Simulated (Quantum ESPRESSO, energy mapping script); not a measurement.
# VCl2O monolayer: J from the energies of magnetic orders, part 3 of 3

Aim: the exchange couplings of VCl2O monolayer from the energies of a few collinear orders, and the ordering temperature that they give.

PBE with U = 3.52 eV on V d, ortho-atomic projectors; plane waves, U on orthogonalised atomic orbitals unless named otherwise, collinear spin, no spin–orbit coupling.

So far. Step 7 (Parallel start in cell C (8 atoms)): The run ends ferromagnetic. For each magnetic atom its energy differs from the parallel run of the first cell by 0.48 meV, an error that one common reference would have brought in. Step 8 (Run 6 (compensated +−; cell C, 8 atoms)): The run ends antiferromagnetic, 2.66 meV a magnetic atom above the parallel order of its cell, a difference that unlike orbital or electronic states can set, not exchange alone.

**9. Run 7 (parallel; cell D, 12 atoms)**

Level of this step: PBE with U = 3.52 eV on V d, ortho-atomic projectors, GBRV potentials (Quantum ESPRESSO).

A new cell needs its own zero of energy.

Input file pw.in:

```
&control
  calculation = 'scf'
  prefix = 'pw'
  outdir = './tmp/'
  pseudo_dir = './pseudo/'
  verbosity = 'low'
/
&system
  ibrav = 0
  nat = 12
  ntyp = 3
  ecutwfc = 45
  ecutrho = 360
  nbnd = 70
  occupations = 'smearing'
  smearing = 'fd'
  degauss = 0.00367493
  nspin = 2
  starting_magnetization(1) = 0.1538
/
&electrons
  conv_thr = 3.0e-08
  electron_maxstep = 120
  mixing_beta = 0.3
  mixing_mode = 'plain'
/
ATOMIC_SPECIES
  V 50.9415 V.upf
  Cl 35.4500 Cl.upf
  O 15.9990 O.upf
CELL_PARAMETERS angstrom
  10.92648000 0.00000000 0.00000000
  0.00000000 3.51788800 0.00000000
  0.00000000 0.00000000 18.32939500
ATOMIC_POSITIONS crystal
  V 0.16666667 0.00000000 0.50000000
  V 0.50000000 0.00000000 0.50000000
  V 0.83333333 0.00000000 0.50000000
  Cl 0.16666667 0.50000000 0.40917900
  Cl 0.50000000 0.50000000 0.40917900
  Cl 0.83333333 0.50000000 0.40917900
  Cl 0.16666667 0.50000000 0.59082100
  Cl 0.50000000 0.50000000 0.59082100
  Cl 0.83333333 0.50000000 0.59082100
  O 0.00000000 0.00000000 0.50000000
  O 0.33333333 0.00000000 0.50000000
  O 0.66666667 0.00000000 0.50000000
K_POINTS automatic
  3 7 1 0 0 0
HUBBARD {ortho-atomic}
U V-3d 3.52
```

On the command line:

```console
$ OMP_NUM_THREADS=1 mpirun -n 4 pw.x -nk 4 -in pw.in > pw.out
```

The log of the run:

```text
[banner, memory and clock lines left out]
Program PWSCF v.7.5 starts
[...]
unit-cell volume          =    4754.5237 (a.u.)^3
     number of atoms/cell      =           12
[...]
number of electrons       =        99.00
     number of Kohn-Sham states=           70
     kinetic-energy cutoff     =      45.0000  Ry
     charge density cutoff     =     360.0000  Ry
[...]
The total energy is F=E-TS. E is the sum of the following terms:
     one-electron contribution =   -3463.81321433 Ry
     hartree contribution      =    1735.24094518 Ry
     xc contribution           =    -136.77010000 Ry
     ewald contribution        =    1132.52240227 Ry
     Hubbard energy            =       0.63353962 Ry
     total magnetization       =     3.00 Bohr mag/cell
     absolute magnetization    =     4.70 Bohr mag/cell
     convergence has been achieved in  19 iterations
[key lines of the parts left out:]
!    total energy              =    -732.18642808 Ry
the Fermi energy is    -3.4204 ev
```

Run time: 6.8 min. Hardware: 4 MPI ranks of Arm Neoverse V1, shared host; peak memory 3.9 GiB.

The run ends ferromagnetic. For each magnetic atom its energy differs from the parallel run of the first cell by 0.10 meV, an error that one common reference would have brought in.

**10. Uncompensated ++− start in cell D (12 atoms)**

This order reverses 0 of the 2 neighbours at 3.52 Å, 1.33 of the 2 neighbours at 3.64 Å and 2.67 of the 4 neighbours at 5.06 Å, counted for an average magnetic atom.

pw.in, as its differences from that of step 9:

```diff
@@ -10,6 +10,6 @@
   nat = 12
-  ntyp = 3
+  ntyp = 4
   ecutwfc = 45
   ecutrho = 360
-  nbnd = 70
+  nbnd = 68
   occupations = 'smearing'
@@ -19,2 +19,3 @@
   starting_magnetization(1) = 0.1538
+  starting_magnetization(2) = -0.1538
 /
@@ -27,3 +28,4 @@
 ATOMIC_SPECIES
-  V 50.9415 V.upf
+  V1 50.9415 V.upf
+  V2 50.9415 V.upf
   Cl 35.4500 Cl.upf
@@ -35,5 +37,5 @@
 ATOMIC_POSITIONS crystal
-  V 0.16666667 0.00000000 0.50000000
-  V 0.50000000 0.00000000 0.50000000
-  V 0.83333333 0.00000000 0.50000000
+  V1 0.16666667 0.00000000 0.50000000
+  V1 0.50000000 0.00000000 0.50000000
+  V2 0.83333333 0.00000000 0.50000000
   Cl 0.16666667 0.50000000 0.40917900
@@ -50,2 +52,3 @@
 HUBBARD {ortho-atomic}
-U V-3d 3.52
+U V1-3d 3.52
+U V2-3d 3.52
```

The log of the run:

```text
[banner, memory and clock lines left out]
Program PWSCF v.7.5 starts
[...]
unit-cell volume          =    4754.5237 (a.u.)^3
     number of atoms/cell      =           12
[...]
number of electrons       =        99.00
     number of Kohn-Sham states=           68
     kinetic-energy cutoff     =      45.0000  Ry
     charge density cutoff     =     360.0000  Ry
[...]
The total energy is F=E-TS. E is the sum of the following terms:
     one-electron contribution =   -3463.76825854 Ry
     hartree contribution      =    1735.18518838 Ry
     xc contribution           =    -136.75868793 Ry
     ewald contribution        =    1132.52240227 Ry
     Hubbard energy            =       0.63426399 Ry
     total magnetization       =     1.00 Bohr mag/cell
     absolute magnetization    =     4.14 Bohr mag/cell
     convergence has been achieved in  20 iterations
[key lines of the parts left out:]
!    total energy              =    -732.18509186 Ry
the Fermi energy is    -3.2834 ev
```

Run time: 7.9 min. Hardware: 4 MPI ranks; peak memory 3.9 GiB.

The run ends ferrimagnetic, 6.06 meV a magnetic atom above the parallel order of its cell, a difference that unlike orbital or electronic states can set, not exchange alone.

**11. Mapping onto a Heisenberg model**

Each energy difference is a sum of couplings weighted by the pairs that the order reverses. A few near shells are fitted to the differences by least squares. Energies are those extrapolated to zero occupation width, not the free energies F.

The orders side by side; each is measured from the parallel order in the same cell and on the same mesh:

```
                      order  atoms  energy (meV a magnetic atom)  moments (μB)  moments kept as typed  opposed neighbours at 3.52, 3.64, 5.06 Å
         parallel in cell A      8                          0.00          0.90                    yes                                   0, 0, 0
   compensated +− in cell A      8                          8.86          0.84                    yes                                   2, 2, 0
         parallel in cell B      8                          0.00          0.90                    yes                                   0, 0, 0
   compensated +− in cell B      8                          8.15          0.86                    yes                                   0, 2, 4
         parallel in cell C      8                          0.00          0.89                    yes                                   0, 0, 0
   compensated +− in cell C      8                          2.66          0.87                    yes                                   2, 0, 4
         parallel in cell D     12                          0.00          0.90                    yes                                   0, 0, 0
uncompensated ++− in cell D     12                          6.06  0.85 to 0.87                    yes                             0, 1.33, 2.67
```

The Heisenberg fit (each pair counts twice, positive J is ferromagnetic):

```
pair  distance (Å)  neighbours  J (meV)
 V–V          3.52           2    0.386
 V–V          3.64           2     1.83
 V–V          5.06           4    0.140
```

**12. Outcome**

```
couplings : not to be trusted
```

The warning signs here (open shells started apart) can come from unlike orbital states, and these open shells were not started from one set of occupation matrices, so the fitted couplings are not taken as the crystal's.

[Logs and program files are shortened in this print: banners, set-up blocks, solver, clock and traceback lines can be left out without a mark of their own.]

[Logs are printed without paths, hosts, clocks, repeated set-up lines and the standing remarks that a program may print on its own settings, such as how far it seeks lower states.]

[Hosts, paths, dates, database ids (printed as entryN), source tags and the programs' standing remarks are cut or masked in the printed files.]

[Where a cell is said to come from a database of computed structures, the database is the Materials Project.]
